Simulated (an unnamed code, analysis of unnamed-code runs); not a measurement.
# monolayer SiAs2 with Si_As (site 2), part 2 of 2

We look for the structure, spin, formation energy and gap states of neutral Si_As (site 2) in monolayer SiAs2. Model: a cell of 36 host atoms with 1 As taken out and 1 Si put in.

unnamed code; plane-wave PAW DFT, LDA; supercells relaxed in a periodic cell with vacuum, the primitive cell and the final single points with the Coulomb interaction cut along the normal.

So far. Step 4 (Band edges against the vacuum level): The band edges were searched for over the zone, on the density of this mesh. The valence top lies 5.23 eV and the conduction bottom 4.07 eV below the vacuum level: a gap of 1.16 eV.

## 5. Relaxing the neutral defect

Level of this step: plane-wave PAW DFT, LDA, fully periodic cell with vacuum; relaxation of a defect in a monolayer at fixed charge, a uniform background where charged (unnamed code).

Atoms start from random displacements, so no symmetry is imposed. The relaxation runs in a plain periodic cell, 20 Å high against 39 Å with the cut-off, with 14 Å between the perfect sheet and its image; that is cheaper, but a defect with a dipole feels the field of its images there. The electron count is odd, and the moment is held at 1 μB.

File q0_M1.relax/input.yaml:

```yaml
crystal:
  lattice:
    - [10.84038152, 0.0, 0.0]
    - [0.0, 9.99643325, 0.0]
    - [0.0, 0.0, 20.0]
  atoms:
    - { symbol: Si, position: [0.0, 0.00410271, 0.4837155] }
    - { symbol: Si, position: [0.33333333, 0.50410271, 0.5162845] }
    - { symbol: Si, position: [0.16666667, 0.21937479, 0.57399135] }
    - { symbol: Si, position: [0.16666667, 0.71937479, 0.42600865] }
    - { symbol: As, position: [0.33333333, 0.90503388, 0.59424723] }
    - { symbol: As, position: [0.33333333, 0.40503388, 0.40575277] }
    - { symbol: As, position: [0.16666667, 0.03433869, 0.6472051] }
    - { symbol: As, position: [0.16666667, 0.53433869, 0.3527949] }
    - { symbol: As, position: [0.33333333, 0.85476297, 0.39212854] }
    - { symbol: As, position: [0.33333333, 0.35476297, 0.60787146] }
    - { symbol: As, position: [0.16666667, 0.15083966, 0.46155556] }
    - { symbol: As, position: [0.16666667, 0.65083966, 0.53844444] }
    - { symbol: Si, position: [0.33333333, 0.00410271, 0.4837155] }
    - { symbol: Si, position: [0.66666667, 0.50410271, 0.5162845] }
    - { symbol: Si, position: [0.5, 0.21937479, 0.57399135] }
    - { symbol: Si, position: [0.5, 0.71937479, 0.42600865] }
    - { symbol: As, position: [0.66666667, 0.90503388, 0.59424723] }
    - { symbol: Si, position: [0.66666667, 0.40503388, 0.40575277] }
    - { symbol: As, position: [0.5, 0.03433869, 0.6472051] }
    - { symbol: As, position: [0.5, 0.53433869, 0.3527949] }
    - { symbol: As, position: [0.66666667, 0.85476297, 0.39212854] }
    - { symbol: As, position: [0.66666667, 0.35476297, 0.60787146] }
    - { symbol: As, position: [0.5, 0.15083966, 0.46155556] }
    - { symbol: As, position: [0.5, 0.65083966, 0.53844444] }
    - { symbol: Si, position: [0.66666667, 0.00410271, 0.4837155] }
    - { symbol: Si, position: [1.0, 0.50410271, 0.5162845] }
    - { symbol: Si, position: [0.83333333, 0.21937479, 0.57399135] }
    - { symbol: Si, position: [0.83333333, 0.71937479, 0.42600865] }
    - { symbol: As, position: [1.0, 0.90503388, 0.59424723] }
    - { symbol: As, position: [1.0, 0.40503388, 0.40575277] }
    - { symbol: As, position: [0.83333333, 0.03433869, 0.6472051] }
    - { symbol: As, position: [0.83333333, 0.53433869, 0.3527949] }
    - { symbol: As, position: [1.0, 0.85476297, 0.39212854] }
    - { symbol: As, position: [1.0, 0.35476297, 0.60787146] }
    - { symbol: As, position: [0.83333333, 0.15083966, 0.46155556] }
    - { symbol: As, position: [0.83333333, 0.65083966, 0.53844444] }
basis:
  ecutwfc: 420
  xc_grid: 2
hamiltonian:
  xc: lda
kpoints:
  mp_grid: { grid: [2, 2, 1] }
magnetization:
  spin_polarized: true
  initial_magnetization: 1
  spin_locking: { lock_magnetization: hard }
scf:
  occupations: { method: fixed }
  max_iter: 80
output:
  forces: true
relax:
  f_tol: 0.02
  max_steps: 80
  random_displacement: { amplitude: 0.05, seed: 9752 }
```

Started as:

```sh
dft run input.yaml --threads 4 --pin off --max-ram 9420MiB --backend cpu --events-out ev --progress --plain --runs-dir out
```

Numbers of over 12 decimals in the logs are rounded to 6 here.

What it wrote:

```text
[...]
Crystal: 36 atoms, lattice volume = 2167.303 Å³
Basis set: ecut = 420 eV, 42323 PW (Γ), exchange–correlation on 150×144×270 points (8 copies of the dense FFT grid, shifted against one another)
Bands: 239, of which v1, the nominal top of the filled ones, is band 199 counted from 1 (198 counted from 0)
Symmetry: 1 space group operations
k-points: 4
[...]
Starting moments: Σ|m| = 1 μB on 36 of 36 sites
[...]
SCF iter   1: F=—  HF=-117708.603744 eV  |F-HF|=—  |Δ(HF+E_count)|=         —  Δρ=1.05e-2 (↑1.05e-2 ↓1.04e-2)  dr2=1.06e1  dr2_m=4.41e-2  M=1.000 μB ∫|m|=1.009 μB  β_m=0.30  ethr=2.65e-3  ⟨swp⟩=1.0  Hψ=8170  notcnv=0  defer=276
[...]
spin=Collinear: Resta preconditioning applied to the charge; magnetization (m = ρ↑ − ρ↓) channel mixes plain (no charge-response kernel on spin).
SCF iter   2: F=—  HF=-117706.809168 eV  |F-HF|=—  |Δ(HF+E_count)|=    1.79e0  Δρ=7.47e-3 (↑7.47e-3 ↓7.36e-3)  dr2=4.76e0  dr2_m=2.42e-2  M=1.000 μB ∫|m|=1.010 μB  β_m=0.61  ethr=2.65e-3  ⟨swp⟩=2.0  Hψ=1664  notcnv=0  defer=300
[...]
SCF iter  12: F=-117705.456348 eV  HF=-117705.456348 eV  |F-HF|=1.13e-8  |Δ(HF+E_count)|=   3.17e-9  Δρ=5.48e-7 (↑5.22e-7 ↓5.48e-7)  dr2=4.42e-8  dr2_m=1.88e-10  M=1.000 μB ∫|m|=1.030 μB  ethr=9.09e-11  ⟨swp⟩=1.0  Hψ=4672  notcnv=0
SCF 1 converged in 12 iterations: F = -117705.456348 eV  dr2 = 4.42e-8
[...]
relax step   1: F+E_penalty+E_count = -117705.45634822 eV  Δ(F+E_penalty+E_count) = +0.000e0 eV  max|allowed force component| = 1.064e0 eV/Å  Δτ_max = 0.0000 Å  (12 SCF iters, dr2 threshold 1.00e-5 eV, accepted)
[...]
relax step   2: F+E_penalty+E_count = -117705.90080081 eV  Δ(F+E_penalty+E_count) = -4.445e-1 eV  max|allowed force component| = 3.400e-1 eV/Å  Δτ_max = 0.1961 Å  (7 SCF iters, dr2 threshold 7.08e-5 eV, accepted)
relax step   3: F+E_penalty+E_count = -117706.01429728 eV  Δ(F+E_penalty+E_count) = -1.135e-1 eV  max|allowed force component| = 8.442e-2 eV/Å  Δτ_max = 0.1317 Å  (8 SCF iters, dr2 threshold 7.23e-6 eV, accepted)
relax step   4: F+E_penalty+E_count = -117706.02337566 eV  Δ(F+E_penalty+E_count) = -9.078e-3 eV  max|allowed force component| = 1.851e-2 eV/Å  Δτ_max = 0.0292 Å  (8 SCF iters, dr2 threshold 4.45e-7 eV, accepted)
[...]
relax step   5: F+E_penalty+E_count = -117706.02337568 eV  Δ(F+E_penalty+E_count) = -1.420e-8 eV  max|allowed force component| = 1.851e-2 eV/Å  Δτ_max = 0.0000 Å  (2 SCF iters, accepted)
SCF converged after 2 iterations
Magnetization: 1.0000 μB (199.0000 up, 198.0000 down)
Absolute magnetization: 1.0286 μB (∫|ρ↑−ρ↓|, with the PAW one-centre terms)
[...]
Per-site moments (μB) at R_I (Å): [(0.019491, 0.977285), (5.976463359107753e-5, 0.973734), (0.00440439, 0.970367), [... 33 left out ...]
Free energy (F): -117706.023376 eV
[...]
Internal energy: -117706.023376 eV  (E = F + TS)
E sigma→0 (E₀):  -117706.023376 eV
Fermi energy:    -0.121418 (↑ -0.121418, ↓ -0.537150) eV
[...]
--- Forces (eV/Å), atoms counted from 1 ---
  atom   1  Si    -0.00659587     0.00483857     0.01116856
  atom   2  Si     0.00105859     0.00101522    -0.00217836
  atom   3  Si     0.00019001    -0.00962792    -0.00071562
  atom   4  Si    -0.00387267     0.00124563    -0.00382304
  atom   5  As     0.01511792     0.00524251     0.00997028
  atom   6  As    -0.00245642    -0.00106899     0.00528744
  atom   7  As    -0.00063872     0.00058395    -0.00487713
  atom   8  As     0.00257068     0.01209712    -0.00070154
  atom   9  As    -0.00304783    -0.00249615     0.00280994
  atom  10  As     0.00014590     0.01593096    -0.00166090
  atom  11  As    -0.00161786    -0.01779486    -0.00305444
  atom  12  As     0.00208442     0.00331761    -0.00472890
  atom  13  Si     0.00731793     0.00009681     0.00576667
  atom  14  Si     0.00603199     0.01778762     0.00431635
  atom  15  Si     0.00075194    -0.01851403    -0.00894589
  atom  16  Si     0.01577231    -0.00026897     0.00123498
  atom  17  As    -0.00904793     0.01026012     0.01006211
  atom  18  Si    -0.00612010     0.00173344    -0.01380704
  atom  19  As    -0.00370118    -0.01244360    -0.01091363
  atom  20  As     0.01230671    -0.00217301     0.00846140
  atom  21  As    -0.00280697     0.00728778     0.00624649
  atom  22  As    -0.00236796     0.01176959    -0.00031855
  atom  23  As    -0.00334517    -0.00584145     0.00180368
  atom  24  As    -0.00136865    -0.00266752    -0.00651388
[...]
atom  29  As    -0.00439043     0.00937875     0.00457729
  atom  30  As     0.00201632     0.00642453     0.00912928
  atom  31  As     0.00294467    -0.00918769    -0.00688706
  atom  32  As    -0.00899163    -0.00112968     0.00544732
  atom  33  As     0.00511269     0.00494460     0.00363819
  atom  34  As     0.00256344     0.00728037    -0.00718060
  atom  35  As     0.00282593    -0.00637383     0.00160860
  atom  36  As    -0.00425239    -0.00636763    -0.01046823
  max |Σ_I F_I| component: 1.23e-5 eV/Å
--- Relaxed structure (5 steps of the walk, 5 accepted, 0 SCFs on fresh bases) ---
  F+E_penalty+E_count = -117706.02337568 eV   max|allowed force component| = 1.851e-2 eV/Å
  atoms:
    - { symbol: Si, position: [-0.000933, 0.005682, 0.480229] }
    - { symbol: Si, position: [0.333725, 0.506219, 0.518791] }
    - { symbol: Si, position: [0.166638, 0.218428, 0.572073] }
    - { symbol: Si, position: [0.166864, 0.718197, 0.426435] }
    - { symbol: As, position: [0.333217, 0.905949, 0.590507] }
    - { symbol: As, position: [0.333433, 0.404280, 0.409345] }
    - { symbol: As, position: [0.166679, 0.033342, 0.644711] }
    - { symbol: As, position: [0.166823, 0.529770, 0.354782] }
    - { symbol: As, position: [0.335060, 0.850052, 0.391062] }
    - { symbol: As, position: [0.333022, 0.351909, 0.608132] }
    - { symbol: As, position: [0.166717, 0.151762, 0.458866] }
    - { symbol: As, position: [0.166719, 0.652842, 0.539572] }
    - { symbol: Si, position: [0.334483, 0.005969, 0.480287] }
    - { symbol: Si, position: [0.666737, 0.504727, 0.522150] }
    - { symbol: Si, position: [0.501022, 0.219795, 0.572965] }
    - { symbol: Si, position: [0.501035, 0.713102, 0.426176] }
    - { symbol: As, position: [0.666913, 0.905975, 0.590668] }
    - { symbol: Si, position: [0.666826, 0.417358, 0.413003] }
    - { symbol: As, position: [0.499843, 0.033114, 0.644720] }
    - { symbol: As, position: [0.501884, 0.524764, 0.354237] }
    - { symbol: As, position: [0.666775, 0.848940, 0.390962] }
    - { symbol: As, position: [0.666806, 0.351172, 0.611725] }
    - { symbol: As, position: [0.502489, 0.155356, 0.459122] }
    - { symbol: As, position: [0.499702, 0.653483, 0.540536] }
    - { symbol: Si, position: [0.666822, 0.004763, 0.480314] }
    - { symbol: Si, position: [0.999829, 0.506193, 0.518608] }
    - { symbol: Si, position: [0.832566, 0.219793, 0.572949] }
    - { symbol: Si, position: [0.832444, 0.713065, 0.426149] }
    - { symbol: As, position: [1.000164, 0.905763, 0.590538] }
    - { symbol: As, position: [1.000135, 0.404118, 0.409191] }
    - { symbol: As, position: [0.833789, 0.033179, 0.644731] }
    - { symbol: As, position: [0.831614, 0.524759, 0.354194] }
    - { symbol: As, position: [0.998515, 0.849781, 0.391008] }
    - { symbol: As, position: [1.000408, 0.352213, 0.608107] }
    - { symbol: As, position: [0.831175, 0.155278, 0.459113] }
    - { symbol: As, position: [0.833909, 0.653445, 0.540499] }
```

Run time: 5.5 min. Hardware: 4 threads of Arm Neoverse V2, shared host; peak memory 6.6 GiB; 22 min of CPU time.

In the next tables energies count from the displaced start, and moves from the positions in the input.

The steps of the relaxation:

```tsv
step	energy less that of the first step (eV)	largest force component (eV/Å)
1	0.0000	1.0640
2	-0.4445	0.3400
3	-0.5579	0.0844
4	-0.5670	0.0185
5	-0.5670	0.0185
```

The atoms that moved most (Å, from the sites as typed, ahead of the random displacement, the mean shift of all atoms taken out):

```tsv
atom	dx	dy	dz	length
Si18	0.001	0.130	0.147	0.197
Si14	0.000	0.014	0.119	0.120
As20	0.019	-0.088	0.031	0.096
As32	-0.020	-0.088	0.030	0.095
As22	0.000	-0.029	0.079	0.084
As23	0.026	0.052	-0.047	0.075
As5	-0.002	0.016	-0.073	0.075
As35	-0.025	0.052	-0.047	0.074
```

Final coordinates:

```xyz
36
Lattice="10.8404 0.0000 0.0000 0.0000 9.9964 0.0000 0.0000 0.0000 20.0000" Properties=species:S:1:pos:R:3
Si   -0.0101    0.0568    9.6046
Si    3.6177    5.0604   10.3758
Si    1.8064    2.1835   11.4415
Si    1.8089    7.1794    8.5287
As    3.6122    9.0563   11.8101
As    3.6145    4.0414    8.1869
As    1.8069    0.3333   12.8942
As    1.8084    5.2958    7.0956
As    3.6322    8.4975    7.8212
As    3.6101    3.5178   12.1626
As    1.8073    1.5171    9.1773
As    1.8073    6.5261   10.7914
Si    3.6259    0.0597    9.6057
Si    7.2277    5.0455   10.4430
Si    5.4313    2.1972   11.4593
Si    5.4314    7.1285    8.5235
As    7.2296    9.0565   11.8134
Si    7.2287    4.1721    8.2601
As    5.4185    0.3310   12.8944
As    5.4406    5.2458    7.0847
As    7.2281    8.4864    7.8192
As    7.2284    3.5105   12.2345
As    5.4472    1.5530    9.1824
As    5.4170    6.5325   10.8107
Si    7.2286    0.0476    9.6063
Si   10.8385    5.0601   10.3722
Si    9.0253    2.1971   11.4590
Si    9.0240    7.1281    8.5230
As   10.8422    9.0544   11.8108
As   10.8418    4.0397    8.1838
As    9.0386    0.3317   12.8946
As    9.0150    5.2457    7.0839
As   10.8243    8.4948    7.8202
As   10.8448    3.5209   12.1621
As    9.0102    1.5522    9.1823
As    9.0399    6.5321   10.8100
```

The atoms nearest to the centre after the run:

```tsv
atom	distance (Å)
Si18	0.285
As20	2.267
As32	2.268
Si14	2.619
As23	3.389
As35	3.391
Si16	3.503
Si28	3.503
```

With the common shift of the atoms taken out, the largest displacement is 0.20 Å, and the sheet with its defect is -0.08 Å thicker than the perfect one.

## 6. Energies and states on the vacuum scale

Single points with the cut-off give energies without the images along the normal, and levels against the vacuum; the images in the plane remain.

The cell differs from the one that the last finished run ended in (c 20.000 → 39.000 Å).

File q0_M1.point.lda/input.yaml:

```yaml
crystal:
  lattice:
    - [10.84038152, 0.0, 0.0]
    - [0.0, 9.99643325, 0.0]
    - [0.0, 0.0, 39.0]
  atoms:
    - { symbol: Si, position: [-0.00093259, 0.00568202, 0.48986122] }
    - { symbol: Si, position: [0.33372516, 0.50621883, 0.50963625] }
[... 11 atom lines left out ...]
    - { symbol: Si, position: [0.66673717, 0.50472687, 0.51135909] }
[... 3 atom lines left out ...]
    - { symbol: Si, position: [0.66682632, 0.41735805, 0.4553862] }
[... 1 atom line left out ...]
    - { symbol: As, position: [0.50188389, 0.52476371, 0.4252496] }
[... 2 atom lines left out ...]
    - { symbol: As, position: [0.50248942, 0.15535598, 0.47903689] }
[... 8 atom lines left out ...]
    - { symbol: As, position: [0.83161425, 0.52475894, 0.42522754] }
[... 2 atom lines left out ...]
    - { symbol: As, position: [0.83117458, 0.15527758, 0.47903206] }
    - { symbol: As, position: [0.83390876, 0.65344451, 0.52076878] }
  periodic: [true, true, false]
basis:
  ecutwfc: 420
  xc_grid: 2
hamiltonian:
  xc: lda
kpoints:
  mp_grid: { grid: [2, 2, 1] }
magnetization:
  spin_polarized: true
  initial_magnetization: 1
  spin_locking: { lock_magnetization: hard }
scf:
  occupations: { method: fixed }
  max_iter: 80
output:
  forces: true
  eigenvalues: true
  eigenstates: { localisation: true }
  populations: true
  dos: { e_range: [-4, 4], de: 0.05, method: smearing }
checkpoint:
  write: "../q0_M1.point.lda.run"
  compress: false
  write_wavefunctions: false
  write_every: 100000
```

What it wrote:

```text
[...]
Crystal: 36 atoms, lattice volume = 4226.241 Å³
Basis set: ecut = 420 eV, 82611 PW (Γ), exchange–correlation on 150×144×540 points (8 copies of the dense FFT grid, shifted against one another)
Bands: 239, of which v1, the nominal top of the filled ones, is band 199 counted from 1 (198 counted from 0)
Symmetry: 1 space group operations
[...]
k-points: 4
[...]
Starting moments: Σ|m| = 1 μB on 36 of 36 sites
[...]
SCF iter  15: F=-117706.023271 eV  HF=-117706.023271 eV  |F-HF|=2.12e-9  |Δ(HF+E_count)|=  4.80e-10  Δρ=8.08e-8 (↑7.51e-8 ↓8.08e-8)  dr2=7.88e-10  dr2_m=1.50e-10  M=1.000 μB ∫|m|=1.033 μB  ethr=2.40e-12  ⟨swp⟩=3.2  Hψ=3594  notcnv=0
SCF 1 converged in 15 iterations: F = -117706.023271 eV  dr2 = 7.88e-10
[...]
SCF converged after 15 iterations
Stability checked in part: among states of this total moment the steps that led to this state did not find it unstable. No probe was made; neither looks for a lower state of another moment (fixed_total_moment; see scf.lower_state_search)
the last check of whether an eigenvalue changes by more than its tolerance under the output density was not made (no_room)
Magnetization: 1.0000 μB (199.0000 up, 198.0000 down)
Absolute magnetization: 1.0286 μB (∫|ρ↑−ρ↓|, with the PAW one-centre terms)
[...]
Per-site moments (μB) at R_I (Å): [(0.019493, 0.977285), (5.960405882781242e-5, 0.973734), (0.00440423, 0.970367), [... 33 left out ...]
Free energy (F): -117706.023271 eV
[...]
Internal energy: -117706.023271 eV  (E = F + TS)
E sigma→0 (E₀):  -117706.023271 eV
Fermi energy:    -4.866646 (↑ -4.866646, ↓ -5.282858) eV
[...]
--- Forces (eV/Å), atoms counted from 1 ---
  atom   1  Si    -0.00660871     0.00457499     0.01074403
  atom   2  Si     0.00105665     0.00125255    -0.00260539
  [... 3 atoms left out ...]
  atom   6  As    -0.00244497    -0.00075648     0.00560254
  [... 7 atoms left out ...]
  atom  14  Si     0.00603035     0.01809293     0.00410324
  [... 1 atom left out ...]
  atom  16  Si     0.01582148    -0.00034945     0.00113098
  [... 1 atom left out ...]
  atom  18  Si    -0.00611957     0.00212618    -0.01373322
  [... 1 atom left out ...]
  atom  20  As     0.01225461    -0.00238419     0.00822536
  [... 2 atoms left out ...]
  atom  23  As    -0.00332410    -0.00567822     0.00215863
  [... 4 atoms left out ...]
  atom  28  Si    -0.01200073    -0.00429804     0.00351368
  [... 1 atom left out ...]
  atom  30  As     0.00200433     0.00673672     0.00944115
  [... 1 atom left out ...]
  atom  32  As    -0.00893989    -0.00133710     0.00521307
  [... 2 atoms left out ...]
  atom  35  As     0.00280358    -0.00621732     0.00196110
  [... 1 atom left out ...]
  max |Σ_I F_I| component: 1.66e-5 eV/Å
--- Band table (eV; the first three rows and the last of 8) ---
[...]
[... further k-points left out ...]
  ° read free of the cell's end (the report's vacuum.weakly_bound_levels)
--- Löwdin populations: 36 sites ---
  site symbol       q [e]    m [muB]
     0     Si      3.7560     0.0418
     1     Si      3.7507    -0.0008
  [... 3 atoms left out ...]
     5     As     14.9880     0.0324
  [... 7 atoms left out ...]
    13     Si      3.8009     0.0144
  [... 1 atom left out ...]
    15     Si      3.7066     0.0324
  [... 1 atom left out ...]
    17     Si      3.9458     0.4329
  [... 1 atom left out ...]
    19     As     15.0412     0.0128
  [... 2 atoms left out ...]
    22     As     15.0961     0.0280
  [... 4 atoms left out ...]
    27     Si      3.7065     0.0323
  [... 1 atom left out ...]
    29     As     14.9876     0.0322
  [... 1 atom left out ...]
    31     As     15.0413     0.0130
  [... 2 atoms left out ...]
    34     As     15.0962     0.0278
  [... 1 atom left out ...]
  spilling = 0.004668 (of n_electrons = 397.000000)
```

The job ended after 5.5 min (4 threads; peak memory 8.1 GiB).

With the cut-off the largest force on the relaxed structure is 0.021 eV/Å, so the structure stays at rest.

From eigenstates.tsv, first k-point; energies on the run's zero. The participation number counts the atoms that a state is spread over, of 36; bands count from 0.

```tsv
spin	band	energy (eV)	occupation	participation	largest share on	share
down	192	-6.245	1.00	16.5	As8	0.18
down	193	-6.235	1.00	17.4	Si18	0.11
down	194	-6.168	1.00	23.8	As32	0.09
down	195	-6.050	1.00	21.2	As20	0.09
down	196	-5.890	1.00	23.7	As21	0.06
down	197	-5.723	1.00	19.9	Si18	0.15
down	198	-4.768	0.00	13.8	Si18	0.22
down	199	-4.029	0.00	24.3	As32	0.07
down	200	-4.024	0.00	25.9	Si25	0.07
down	201	-3.895	0.00	22.3	As19	0.09
down	202	-3.725	0.00	30.8	Si14	0.05
up	193	-6.269	1.00	16.2	As8	0.18
up	194	-6.185	1.00	24.4	As32	0.08
up	195	-6.079	1.00	21.4	As20	0.08
up	196	-5.903	1.00	23.8	As21	0.06
up	197	-5.865	1.00	16.8	Si18	0.19
up	198	-4.947	1.00	17.8	Si18	0.18
up	199	-4.047	0.00	23.9	As32	0.08
up	200	-4.041	0.00	26.0	Si25	0.06
up	201	-3.924	0.00	22.2	As19	0.09
up	202	-3.744	0.00	31.3	Si14	0.05
up	203	-3.364	0.00	28.1	Si4	0.06
```

Under LDA at the first k-point of a 2×2×1 Γ-centred mesh, the highest filled state is spin up, spread over 18 of 36 atoms, and the lowest empty one, 0.18 eV above it, is spin down, spread over 14 of 36 atoms.

Löwdin populations of the atoms near the centre, and their excess over far atoms of the same element, which can also hold differences between inequivalent host sites (the log counts sites from 0):

```tsv
atom	distance from the centre (Å)	electrons	excess
Si18	0.29	3.946	0.206
As20	2.27	15.041	-0.008
As32	2.27	15.041	-0.008
Si14	2.62	3.801	0.061
As23	3.39	15.096	0.047
As35	3.39	15.096	0.047
Si16	3.50	3.707	-0.033
Si28	3.50	3.706	-0.033
```

The largest moments in the atoms' spheres: Si18 0.16, As23 0.02, As35 0.02, Si1 0.02, Si13 0.02, Si16 0.02 μB.

Formation energy from total energies, with As (grey arsenic (A7)) and Si (diamond) as references:

```tsv
total moment (μB)	formation energy (eV)
1	0.92
```

At the limits that the elements set: 0.92 eV (As-rich) and 0.91 eV (Si-rich); other compounds of these elements are not counted.

## 7. Outcome

| Quantity | Value |
| --- | --- |
| valence top of the perfect sheet below vacuum | 5.23 eV |
| gap of the perfect sheet (LDA) | 1.16 eV |
| largest displacement, common shift taken out | 0.20 Å |
| atoms nearest to the centre | Si 0.29, As 2.27, As 2.27, Si 2.62, As 3.39, As 3.39 Å |
| formation energy, elements as references (LDA) | 0.92 eV |
| moment of the lowest state among those obtained | 1 μB |

What this shows: Under LDA the neutral defect costs 0.92 eV against the perfect sheet and the elements' reference phases, with the moment held at 1 μB, the only one obtained. Keep in mind: the images lie 10.0 Å apart in the plane; semilocal functionals make the gap too small and spread bound carriers; Kohn–Sham levels are not transition levels, and excitons, strong in sheets, are left out; a free-standing sheet, no substrate.

[Logs are printed without paths, hosts, clocks, repeated set-up lines and the standing remarks that a program may print on its own settings, such as how far it seeks lower states.]

[Hosts, paths, dates, database ids (printed as entryN), source tags and the programs' standing remarks are cut or masked in the printed files.]

[Maps of the electrostatic potential energy from the unnamed code leave out the sawtooth potential of an applied field or a dipole correction, so their vacuum need not be flat.]
